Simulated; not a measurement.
**Charge state +1 of Te_O in SrO (Fm-3m)**

Aim: the structure, spin and electronic states of Te_O in SrO (Fm-3m) with charge +1. The model is a cell of 54 host atoms with 1 O taken out and 1 Te put in.

Method: plane-wave PAW DFT, r2SCAN; relaxation and single points of a defect supercell at fixed charge in a uniform background.

### 1. The structure

The cell holds 54 atoms: 27 Sr, 26 O and 1 Te. Cell: a = 10.947 Å, b = 10.947 Å, c = 10.947 Å, α = 60.0°, β = 60.0°, γ = 60.0°. It derives from SrO (space group Fm-3m). Nearest the centre at fractional (0.667, 0.667, 0.333): Te52 at 0.00 Å, Sr27 at 2.58 Å, Sr33 at 2.58 Å, Sr31 at 2.58 Å, Sr43 at 2.58 Å, Sr45 at 2.58 Å, Sr49 at 2.58 Å, O46 at 3.65 Å. The cell carries charge +1.

Structure file:

```xyz
54
Lattice="0.0000 7.7404 7.7404 7.7404 0.0000 7.7404 7.7404 7.7404 0.0000" Properties=species:S:1:pos:R:3 pbc="T T T"
Sr    2.5801    2.5801    2.5801
O     0.0000    0.0000    0.0000
Sr    5.1603    5.1603    2.5801
O     2.5801    2.5801    0.0000
Sr    7.7404    7.7404    2.5801
O     5.1603    5.1603    0.0000
Sr    5.1603    2.5801    5.1603
O     2.5801    0.0000    2.5801
Sr    7.7404    5.1603    5.1603
O     5.1603    2.5801    2.5801
Sr   10.3205    7.7404    5.1603
O     7.7404    5.1603    2.5801
Sr    7.7404    2.5801    7.7404
O     5.1603    0.0000    5.1603
Sr   10.3205    5.1603    7.7404
O     7.7404    2.5801    5.1603
Sr   12.9007    7.7404    7.7404
O    10.3205    5.1603    5.1603
Sr    2.5801    5.1603    5.1603
O     0.0000    2.5801    2.5801
Sr    5.1603    7.7404    5.1603
O     2.5801    5.1603    2.5801
Sr    7.7404   10.3205    5.1603
O     5.1603    7.7404    2.5801
Sr    5.1603    5.1603    7.7404
O     2.5801    2.5801    5.1603
Sr    7.7404    7.7404    7.7404
O     5.1603    5.1603    5.1603
Sr   10.3205   10.3205    7.7404
O     7.7404    7.7404    5.1603
Sr    7.7404    5.1603   10.3205
O     5.1603    2.5801    7.7404
Sr   10.3205    7.7404   10.3205
O     7.7404    5.1603    7.7404
Sr   12.9007   10.3205   10.3205
O    10.3205    7.7404    7.7404
Sr    2.5801    7.7404    7.7404
O     0.0000    5.1603    5.1603
Sr    5.1603   10.3205    7.7404
O     2.5801    7.7404    5.1603
Sr    7.7404   12.9007    7.7404
O     5.1603   10.3205    5.1603
Sr    5.1603    7.7404   10.3205
O     2.5801    5.1603    7.7404
Sr    7.7404   10.3205   10.3205
O     5.1603    7.7404    7.7404
Sr   10.3205   12.9007   10.3205
O     7.7404   10.3205    7.7404
Sr    7.7404    7.7404   12.9007
O     5.1603    5.1603   10.3205
Sr   10.3205   10.3205   12.9007
Te    7.7404    7.7404   10.3205
Sr   12.9007   12.9007   12.9007
O    10.3205   10.3205   10.3205
```

Screening for the image-charge correction: ε∞ = 3.86, ε0 = 21.43, computed on the host (DFPT, PBEsol, on the r2SCAN cell), and a cell off the functional's own equilibrium shifts the ionic part.

The cell's shortest repeat is 10.9 Å.

The total moment is held at 1 μB.

### 2. Relaxation, r2SCAN

Random displacements of about 0.05 Å break the site symmetry at the start, so that the relaxation can reach a distorted minimum if there is one. Forces are taken at one point at (¼, ¼, ¼). The cell holds 1 electron fewer than the neutral one, with a uniform background that keeps it neutral on the whole. The electron count is odd, so at least one spin is unpaired; this run locks the moment at 1 μB.

Input file qp1_M1.relax/input.yaml:

```yaml
crystal:
  lattice:
    - [0.0, 2.58013597, 2.58013597]
    - [2.58013597, 0.0, 2.58013597]
    - [2.58013597, 2.58013597, 0.0]
  atoms:
    - { symbol: Sr, position: [0.5, 0.5, 0.5] }
    - { symbol: O, position: [0.0, 0.0, 0.0] }
  supercell: [3, 3, 3]
  defects: [{ substitution: { at: 51, symbol: Te } }]
total_charge: 1
basis:
  ecutwfc: 500
  xc_grid: 2
hamiltonian:
  xc: r2scan
  pseudopotentials: { kind: paw, paw: { folder: soft_1 } }
kpoints:
  mp_grid: { grid: [1, 1, 1], shift: [0.25, 0.25, 0.25] }
magnetization:
  spin_polarized: true
  initial_magnetization: 1
  spin_locking: { lock_magnetization: hard }
scf:
  occupations: { method: fixed }
  max_iter: 100
output:
  forces: true
  charged_corrections: { epsilon: 3.86, static_epsilon: 21.43 }
relax:
  f_tol: 0.02
  max_steps: 80
  random_displacement: { amplitude: 0.05, seed: 2693 }
checkpoint:
  write: "../qp1_M1.relax.run"
  compress: false
  write_wavefunctions: true
  write_every: 100000
```

The run is started by

```console
> dft run input.yaml --threads 4 --pin off --max-ram 15073MiB --backend cpu --events-out ev --progress --plain --runs-dir out
```

Numbers of over 12 decimals in the logs are rounded to 6 here.

Output:

```text
[... repeated set-up lines and file paths are left out, and long positions are rounded to six places ...]
Warning: This run holds its total moment fixed (magnetization.spin_locking.lock_magnetization: hard) and mixes its density by anderson or broyden (scf.mixing.algorithm, typed or taken by auto). [...]
Engine: dft, aarch64-unknown-linux-gnu
Pseudopotentials: kind: paw
Pseudopotential: Sr, paw, valence charge 10, recommended cutoff 500 eV (meta_gga), soft_1/Sr.paw
Pseudopotential: O, paw, valence charge 6, recommended cutoff 500 eV (meta_gga), soft_1/O.paw
Pseudopotential: Te, paw, valence charge 16, recommended cutoff 500 eV (meta_gga), soft_1/Te.paw
Functional definition: r2SCAN
  parameter k0 = 0.174
  parameter k1 = 0.065
  parameter a1 = 4.9479
  exchange = r2scan_x(k0 = k0, k1 = k1, a1 = a1)
  correlation = r2scan_c
Crystal: 54 atoms, lattice volume = 927.516 Å³
Basis set: ecut = 500 eV, 23505 PW (Γ), exchange–correlation on 160×160×160 points (8 copies of the dense FFT grid, shifted against one another)
Bands: 275, of which v1, the nominal top of the filled ones, is band 221 counted from 1 (220 counted from 0)
Symmetry: 1 space group operations
k-points: 1
Non-local potential: Sr, projectors of the file, l = 0: 3, l = 1: 2, l = 2: 2
Non-local potential: O, projectors of the file, l = 0: 2, l = 1: 2, l = 2: 1
Non-local potential: Te, projectors of the file, l = 0: 2, l = 1: 2, l = 2: 2, l = 3: 1
PAW form: soft (Blöchl's): semilocal exchange-correlation on the pseudo side does not see the compensation charge
PAW frozen core: Sr, regenerated for the run's functional (the file was generated under x = pbe(κ = 0.804, μ = 0.219515), c = pbe(β = 0.066725))
PAW frozen core: O, regenerated for the run's functional (the file was generated under x = pbe(κ = 0.804, μ = 0.219515), c = pbe(β = 0.066725))
PAW frozen core: Te, regenerated for the run's functional (the file was generated under x = pbe(κ = 0.804, μ = 0.219515), c = pbe(β = 0.066725))
PAW one-centre angular grid: Sr, 302 points (default); XC on 160 Gauss nodes
PAW one-centre angular grid: O, 302 points (default); XC on 160 Gauss nodes
PAW one-centre angular grid: Te, 590 points (default); XC on 160 Gauss nodes
Initial density: superposition of atomic densities (chi_scale 0.1, normalization cell, long waves kept (reshape's long-wave potential 0.28 eV rms))
Starting moments: Σ|m| = 1 μB on 54 of 54 sites
Initial wavefunctions: pseudopotential atomic-orbital guess
Functional: x = r2scan, c = r2scan; τ floored in thin density (d = 2e-4 eV/Å³)
SCF iter   1: F=—  HF=-117858.870629 eV  |F-HF|=—  |Δ(HF+E_count)|=         —  Δρ=3.98e-2 (↑3.78e-2 ↓3.98e-2)  dr2=5.48e1  dr2_τ=5.42e-1  dr2_m=5.42e-2  M=1.000 μB ∫|m|=1.064 μB  β_m=1.20  ethr=3.10e-3  ⟨swp⟩=10.0  Hψ=2796  notcnv=0  defer=102
preconditioner: auto → Resta (q_TF=auto, 2.410 Å⁻¹)  ε∞=3.2  [insulator: Δε(μ)=0.018 eV  Ē_g=15.798 eV  n_scr=228 (ndim 8)  ℏωp=23.7 eV  f_vac=0.000  ε∞_Penn≈3.2]
spin=Collinear: Resta preconditioning applied to the charge; magnetization (m = ρ↑ − ρ↓) channel mixes plain (no charge-response kernel on spin).
SCF iter   2: F=—  HF=-117854.059820 eV  |F-HF|=—  |Δ(HF+E_count)|=    4.81e0  Δρ=1.61e-2 (↑1.61e-2 ↓1.61e-2)  dr2=1.23e1  dr2_τ=1.87e-1  dr2_m=1.18e-3  M=1.000 μB ∫|m|=1.193 μB  β_m=1.20  ethr=3.10e-3  ⟨swp⟩=6.0  Hψ=1162  notcnv=0  defer=102  κ⁻¹=1.0e0(r=1)
SCF iter   3: F=—  HF=-117854.023246 eV  |F-HF|=—  |Δ(HF+E_count)|=   3.66e-2  Δρ=1.10e-2 (↑1.03e-2 ↓1.10e-2)  dr2=5.48e0  dr2_τ=3.94e-2  dr2_m=3.19e-2  M=1.000 μB ∫|m|=1.239 μB  β_m=1.20  ethr=2.78e-3  ⟨swp⟩=5.0  Hψ=625  notcnv=0  defer=102  κ⁻¹=4.9e-2(r=2)
SCF iter   4: F=—  HF=-117854.959577 eV  |F-HF|=—  |Δ(HF+E_count)|=   9.36e-1  Δρ=6.16e-3 (↑5.32e-3 ↓6.16e-3)  dr2=1.20e0  dr2_τ=1.76e-2  dr2_m=4.89e-2  M=1.000 μB ∫|m|=1.290 μB  β_m=1.20  ethr=1.24e-3  ⟨swp⟩=5.5  Hψ=903  notcnv=0  defer=102  κ⁻¹=3.0e-2(r=3)
SCF iter   5: F=—  HF=-117855.174864 eV  |F-HF|=—  |Δ(HF+E_count)|=   2.15e-1  Δρ=3.99e-3 (↑3.04e-3 ↓3.99e-3)  dr2=4.28e-1  dr2_τ=5.30e-3  dr2_m=1.43e-2  M=1.000 μB ∫|m|=1.276 μB  β_m=1.20  ethr=2.73e-4  ⟨swp⟩=4.5  Hψ=656  notcnv=0  defer=106  κ⁻¹=6.6e-3(r=4)
SCF iter   6: F=—  HF=-117855.205841 eV  |F-HF|=—  |Δ(HF+E_count)|=   3.10e-2  Δρ=2.63e-3 (↑2.02e-3 ↓2.63e-3)  dr2=1.33e-1  dr2_τ=2.18e-3  dr2_m=6.26e-3  M=1.000 μB ∫|m|=1.255 μB  β_m=1.20  ethr=9.71e-5  ⟨swp⟩=4.5  Hψ=721  notcnv=0  defer=105  κ⁻¹=2.7e-3(r=5)
SCF iter   7: F=—  HF=-117855.226688 eV  |F-HF|=—  |Δ(HF+E_count)|=   2.08e-2  Δρ=1.62e-3 (↑1.39e-3 ↓1.62e-3)  dr2=5.25e-2  dr2_τ=8.34e-4  dr2_m=1.01e-3  M=1.000 μB ∫|m|=1.255 μB  β_m=1.20  ethr=3.02e-5  ⟨swp⟩=4.0  Hψ=724  notcnv=0  defer=105  κ⁻¹=1.2e-3(r=6)
SCF iter   8: F=—  HF=-117855.238152 eV  |F-HF|=—  |Δ(HF+E_count)|=   1.15e-2  Δρ=1.42e-3 (↑8.27e-4 ↓1.42e-3)  dr2=3.17e-2  dr2_τ=5.69e-4  dr2_m=3.14e-3  M=1.000 μB ∫|m|=1.255 μB  β_m=1.20  ethr=1.19e-5  ⟨swp⟩=4.5  Hψ=700  notcnv=0  defer=105  κ⁻¹=6.0e-4(r=7)
SCF iter   9: F=—  HF=-117855.240492 eV  |F-HF|=—  |Δ(HF+E_count)|=   2.34e-3  Δρ=7.41e-4 (↑6.15e-4 ↓7.41e-4)  dr2=9.54e-3  dr2_τ=1.40e-4  dr2_m=3.27e-4  M=1.000 μB ∫|m|=1.249 μB  β_m=1.20  ethr=7.18e-6  ⟨swp⟩=5.0  Hψ=556  notcnv=0  defer=105  κ⁻¹=1.3e-4(r=8)
SCF iter  10: F=—  HF=-117855.245086 eV  |F-HF|=—  |Δ(HF+E_count)|=   4.59e-3  Δρ=6.93e-4 (↑2.91e-4 ↓6.93e-4)  dr2=8.20e-3  dr2_τ=1.15e-4  dr2_m=8.55e-4  M=1.000 μB ∫|m|=1.245 μB  β_m=1.20  ethr=2.16e-6  ⟨swp⟩=2.0  Hψ=781  notcnv=0  defer=105  κ⁻¹=3.0e-4(r=8)
SCF iter  11: F=—  HF=-117855.245256 eV  |F-HF|=—  |Δ(HF+E_count)|=   1.70e-4  Δρ=2.60e-4 (↑1.97e-4 ↓2.60e-4)  dr2=1.50e-3  dr2_τ=1.77e-5  dr2_m=7.09e-5  M=1.000 μB ∫|m|=1.245 μB  β_m=1.20  ethr=1.86e-6  ⟨swp⟩=1.0  Hψ=503  notcnv=0  defer=105  κ⁻¹=1.6e-4(r=8)
SCF iter  12: F=—  HF=-117855.245530 eV  |F-HF|=—  |Δ(HF+E_count)|=   2.74e-4  Δρ=2.04e-4 (↑8.74e-5 ↓2.04e-4)  dr2=6.79e-4  dr2_τ=1.10e-5  dr2_m=7.68e-5  M=1.000 μB ∫|m|=1.246 μB  β_m=1.20  ethr=3.40e-7  ⟨swp⟩=2.0  Hψ=620  notcnv=0  defer=105  κ⁻¹=2.7e-4(r=8)
SCF iter  13: F=—  HF=-117855.245555 eV  |F-HF|=—  |Δ(HF+E_count)|=   2.46e-5  Δρ=8.91e-5 (↑5.42e-5 ↓8.91e-5)  dr2=1.51e-4  dr2_τ=2.31e-6  dr2_m=1.11e-5  M=1.000 μB ∫|m|=1.246 μB  β_m=1.20  ethr=1.54e-7  ⟨swp⟩=1.5  Hψ=533  notcnv=0  defer=105  κ⁻¹=2.5e-4(r=8)
SCF iter  14: F=—  HF=-117855.245577 eV  |F-HF|=—  |Δ(HF+E_count)|=   2.23e-5  Δρ=3.03e-5 (↑3.02e-5 ↓3.03e-5)  dr2=2.00e-5  dr2_τ=4.50e-7  dr2_m=4.25e-7  M=1.000 μB ∫|m|=1.246 μB  β_m=1.20  ethr=3.43e-8  ⟨swp⟩=2.0  Hψ=458  notcnv=0  defer=105  κ⁻¹=1.5e-4(r=8)
[...]
SCF iter   6: F=—  HF=-117861.526755 eV  |F-HF|=—  |Δ(HF+E_count)|=   3.67e-7  Δρ=8.09e-6 (↑4.62e-6 ↓8.09e-6)  dr2=7.10e-7  dr2_τ=1.63e-8  dr2_m=1.62e-7  M=1.000 μB ∫|m|=1.214 μB  β_m=1.20  ethr=2.35e-9  ⟨swp⟩=2.5  Hψ=889  notcnv=0  defer=104  κ⁻¹=1.0e-4(r=5)
SCF iter   7: F=—  HF=-117861.526756 eV  |F-HF|=—  |Δ(HF+E_count)|=   7.49e-7  Δρ=9.94e-6 (↑3.06e-6 ↓9.94e-6)  dr2=1.50e-6  dr2_τ=1.05e-8  dr2_m=1.63e-7  M=1.000 μB ∫|m|=1.214 μB  β_m=1.20  ethr=1.61e-10  ⟨swp⟩=3.0  Hψ=1053  notcnv=0  defer=104  κ⁻¹=3.0e-5(r=6)
SCF iter   8: F=—  HF=-117861.526756 eV  |F-HF|=—  |Δ(HF+E_count)|=   8.16e-8  Δρ=1.01e-5 (↑3.05e-6 ↓1.01e-5)  dr2=1.51e-6  dr2_τ=1.10e-8  dr2_m=1.72e-7  M=1.000 μB ∫|m|=1.214 μB  β_m=1.20  ethr=1.61e-10  ⟨swp⟩=2.0  Hψ=533  notcnv=0  defer=104  κ⁻¹=1.9e-7(r=7)
SCF iter   9: F=—  HF=-117861.526756 eV  |F-HF|=—  |Δ(HF+E_count)|=   3.03e-7  Δρ=9.04e-6 (↑2.99e-6 ↓9.04e-6)  dr2=1.28e-6  dr2_τ=9.51e-9  dr2_m=1.30e-7  M=1.000 μB ∫|m|=1.214 μB  β_m=1.20  ethr=1.61e-10  ⟨swp⟩=2.5  Hψ=973  notcnv=0  defer=104  κ⁻¹=9.3e-8(r=8)
SCF iter  10: F=—  HF=-117861.526757 eV  |F-HF|=—  |Δ(HF+E_count)|=   6.80e-7  Δρ=2.44e-6 (↑1.93e-6 ↓2.44e-6)  dr2=1.18e-7  dr2_τ=2.39e-9  dr2_m=4.01e-9  M=1.000 μB ∫|m|=1.214 μB  β_m=1.20  ethr=1.61e-10  ⟨swp⟩=4.0  Hψ=1411  notcnv=0  defer=104  κ⁻¹=1.7e-6(r=8)
SCF iter  11: F=-117861.526757 eV  HF=-117861.526757 eV  |F-HF|=1.09e-8  |Δ(HF+E_count)|=   4.06e-8  Δρ=1.34e-6 (↑1.34e-6 ↓1.30e-6)  dr2=3.27e-8  dr2_τ=7.62e-10  dr2_m=1.76e-10  M=1.000 μB ∫|m|=1.214 μB  ethr=2.27e-11  ⟨swp⟩=5.5  Hψ=1981  notcnv=0
SCF 7 converged in 11 iterations: F = -117861.526757 eV  dr2 = 3.27e-8
relax step   7: F+E_penalty+E_count = -117861.52675715 eV  Δ(F+E_penalty+E_count) = -9.974e-4 eV  max|allowed force component| = 1.558e-2 eV/Å  Δτ_max = 0.0066 Å  (11 SCF iters, accepted)
NSCF: frozen V_eff on 1 k-points
the band table was solved once a step of the walk had ended and its energy, with any forces and stress, was formed, with the checks that follow a solve (2974 applications of the Hamiltonian). They found nothing against the state; [...]
iter 1 solved again at ethr=7.45e-12 eV; its pass at ethr=3.10e-3 eV (dr2=3.29e-8 eV) is discarded
SCF iter   1: F=—  HF=-117861.526757 eV  |F-HF|=—  |Δ(HF+E_count)|=         —  Δρ=1.34e-6 (↑1.34e-6 ↓1.30e-6)  dr2=3.27e-8  dr2_τ=7.63e-10  dr2_m=1.77e-10  M=1.000 μB ∫|m|=1.214 μB  β_m=1.20  ethr=7.45e-12  ⟨swp⟩=1.0  Hψ=1532  notcnv=0
SCF iter   2: F=-117861.526757 eV  HF=-117861.526757 eV  |F-HF|=8.95e-9  |Δ(HF+E_count)|=   6.90e-9  Δρ=9.60e-7 (↑9.54e-7 ↓9.60e-7)  dr2=1.70e-8  dr2_τ=4.08e-10  dr2_m=1.12e-10  M=1.000 μB ∫|m|=1.214 μB  ethr=7.43e-12  ⟨swp⟩=3.0  Hψ=1324  notcnv=0
SCF 8 converged in 2 iterations: F = -117861.526757 eV  dr2 = 1.70e-8
NSCF: frozen V_eff on 1 k-points
the band table was solved once a step of the walk had ended and its energy, with any forces and stress, was formed, with the checks that follow a solve (1982 applications of the Hamiltonian). They found nothing against the state; [...]
SCF converged after 2 iterations
Stability not checked: this state was not tested for a lower state beside it, because the mixer in use, unlike msr1, does not test its closes by its own steps (another_mixer; see scf.mixing.algorithm and scf.lower_state_search)
Magnetization: 1.0000 μB (221.0000 up, 220.0000 down)
Absolute magnetization: 1.2045 μB (∫|ρ↑−ρ↓|, with the PAW one-centre terms)
Spin contamination: 0.0040 ħ² per cell (⟨S²⟩ above its minimum at these occupations)
Per-site moments (μB) at R_I (Å): [(-0.00018697, 1.047360), (0.043364, 0.963273), (-0.000186692, 1.047424), [... 51 left out ...]
Free energy (F): -117861.526757 eV
Harris-Foulkes:  -117861.526757 eV  (|F-HF|=8.95e-9)
Internal energy: -117861.526757 eV  (E = F + TS)
E sigma→0 (E₀):  -117861.526757 eV
Fermi energy:    8.182500 (↑ 8.090028, ↓ 8.182500) eV
--- Per-component energies (eV) ---
  E_band       = -2041.344313
  E_kinetic    = 10967.912747
  E_local      = -24949.398284  (includes V_loc(G=0)·N_el)
  E_nonlocal   = 7692.697003
  E_hartree    = 7010.113588
  E_xc         = -6469.054779
  E_vxc        = -7450.150620  (∫ρ·V_xc dr)
  E_paw        = -82195.235768  (= ΣΔE_a)
  E_vpaw       = -2748.279138  (= ΣTr[D̂ρ^β])
  E_aug_tail   = 0.007146  (compensation charges beyond the density's cutoff)
  E_vtau       = 425.638822  (kinetic-family band-sum trace: ∫τ·v_τ [+ j·A + Jᵃ·Aᵃ] dr)
  E_ewald      = -29914.079836
  E_core_change = -4.488573  (= ΣΔE_core)
  E_smearing   = -0.000000  (= −TS)
  E_closure    = -0.000000  (closes the sum)
  E_deformation_potential = 18.967989  (in the stress; not in F)
  Σ components = -117861.526757   (vs F -117861.526757, Δ=0.00e0)
--- Forces (eV/Å), atoms counted from 1 ---
  atom   1  Sr    -0.00177319    -0.00605488    -0.00336267
  atom   2  O     -0.00299127    -0.00541121     0.00317286
  [... 24 atoms left out ...]
  atom  27  Sr     0.00203885    -0.00386584     0.00152589
  [... 3 atoms left out ...]
  atom  31  Sr     0.00113674     0.00190665     0.01557608
  [... 1 atom left out ...]
  atom  33  Sr    -0.00919520     0.00535384    -0.00139162
  [... 2 atoms left out ...]
  atom  36  O     -0.00394024    -0.00156644     0.00173700
  [... 6 atoms left out ...]
  atom  43  Sr    -0.00023715    -0.00315267     0.00361850
  [... 1 atom left out ...]
  atom  45  Sr     0.00284897    -0.00283531     0.00498722
  [... 2 atoms left out ...]
  atom  48  O     -0.00197625     0.00429564    -0.00150863
  atom  49  Sr    -0.00076392     0.00461938    -0.00931888
  [... 2 atoms left out ...]
  atom  52  Te     0.00711434    -0.00077236     0.00555203
  [... 1 atom left out ...]
  atom  54  O     -0.00565944    -0.00023428     0.00428040
  max |Σ_I F_I| component: 1.04e-3 eV/Å
--- Charged-cell corrections in eV (Makov–Payne, q = +1.000 e, ε = 21.430) ---
  F (periodic)     = -117861.526757  (uncorrected; the corrections below are reported, never added to it)
  E_corr1          = +0.099502  (monopole, q²α_M/2εL)
  F Makov-Payne    = -117861.427255  (F + E_corr1; no measured alignment; for a localised charge, not one spread in a band: unchecked)
  no potential alignment in this run, which stands beside a crystal: run the host's input off dft write-host-input, and read the two finished runs by dft place-levels (neither reads a slab, a wire or a sheet, whose cell leaves a vacuum)
--- Band table (eV) ---
  k-point 0 ↑: bands = ["-27.8548", "-27.8077", "-27.7657", "-27.5631", [... 267 left out ...] "15.8896", "15.8979", "15.9777", "16.1544"]
  k-point 0 ↓: bands = ["-27.7429", "-27.7196", "-27.6799", "-27.5512", [... 267 left out ...] "15.9005", "15.9024", "15.9848", "16.1657"]
--- Relaxed structure (7 steps of the walk, 7 accepted, 0 SCFs on fresh bases) ---
  F+E_penalty+E_count = -117861.52675715 eV   max|allowed force component| = 1.558e-2 eV/Å
  atoms:
    - { symbol: Sr, position: [0.167190, 0.166501, 0.168299] }
    - { symbol: O, position: [0.005292, 0.003842, -0.004901] }
    [... 24 atoms left out ...]
    - { symbol: Sr, position: [0.481561, 0.477993, 0.518438] }
    [... 3 atoms left out ...]
    - { symbol: Sr, position: [0.478381, 0.853817, 0.147125] }
    [... 1 atom left out ...]
    - { symbol: Sr, position: [0.481465, 0.855842, 0.518668] }
    [... 2 atoms left out ...]
    - { symbol: O, position: [0.334050, 0.666594, 0.666512] }
    [... 6 atoms left out ...]
    - { symbol: Sr, position: [0.851997, 0.477258, 0.148868] }
    [... 1 atom left out ...]
    - { symbol: Sr, position: [0.854855, 0.478758, 0.520801] }
    [... 2 atoms left out ...]
    - { symbol: O, position: [0.666822, 0.330300, 0.669843] }
    - { symbol: Sr, position: [0.852184, 0.855308, 0.148952] }
    [... 2 atoms left out ...]
    - { symbol: Te, position: [0.666970, 0.666602, 0.333632] }
    [... 1 atom left out ...]
    - { symbol: O, position: [0.666711, 0.666825, 0.670214] }
```

Wall time 9.3 min (4 threads of Arm Neoverse V1, shared host); peak memory 3.9 GiB.

The steps of the relaxation:

```csv
step,energy less that of the first step (eV),largest force component (eV/Å)
1,0.0000,7.8454
2,-4.8064,2.6185
3,-6.1366,0.5147
4,-6.2497,0.2342
5,-6.2784,0.0391
6,-6.2802,0.0225
7,-6.2812,0.0156
```

The atoms that moved most (Å, from the sites as typed, ahead of the random displacement, the mean shift of all atoms taken out):

```csv
atom,dx,dy,dz,length
Sr45,-0.006,0.323,0.002,0.323
Sr31,0.005,-0.323,-0.009,0.323
Sr43,-0.316,0.002,-0.032,0.318
Sr33,0.316,-0.003,0.030,0.318
Sr49,0.030,0.004,0.316,0.317
Sr27,-0.030,-0.004,-0.313,0.315
O12,0.002,0.092,0.000,0.092
O20,0.000,-0.092,0.004,0.092
```

The largest force component ends at 0.0156 eV/Å, within the tolerance of 0.02 eV/Å. The energy fell by 6.28 eV, counted from the randomly displaced start.

Neighbours of Te52 at the end:

```csv
atom,distance (Å)
Sr49,2.894
Sr27,2.895
Sr43,2.896
Sr33,2.897
Sr45,2.903
Sr31,2.903
O14,3.640
O36,3.644
O48,3.681
O38,3.682
O50,3.682
O54,3.684
O16,3.689
O34,3.689
O10,3.690
O22,3.692
```

(Part 1 of 2 ends here.)

[Logs are printed without paths, hosts, clocks, repeated set-up lines and the standing remarks that a program may print on its own settings, such as how far it seeks lower states.]

[Hosts, paths, dates, database ids (printed as entryN), source tags and the programs' standing remarks are cut or masked in the printed files.]

[A defect's name tells the site on which it was built; relaxed atoms can leave that site.]

[For some hosts the program warned that the k-mesh of the response run may be too coarse for force constants and the static dielectric constant; such warnings are not shown here.]
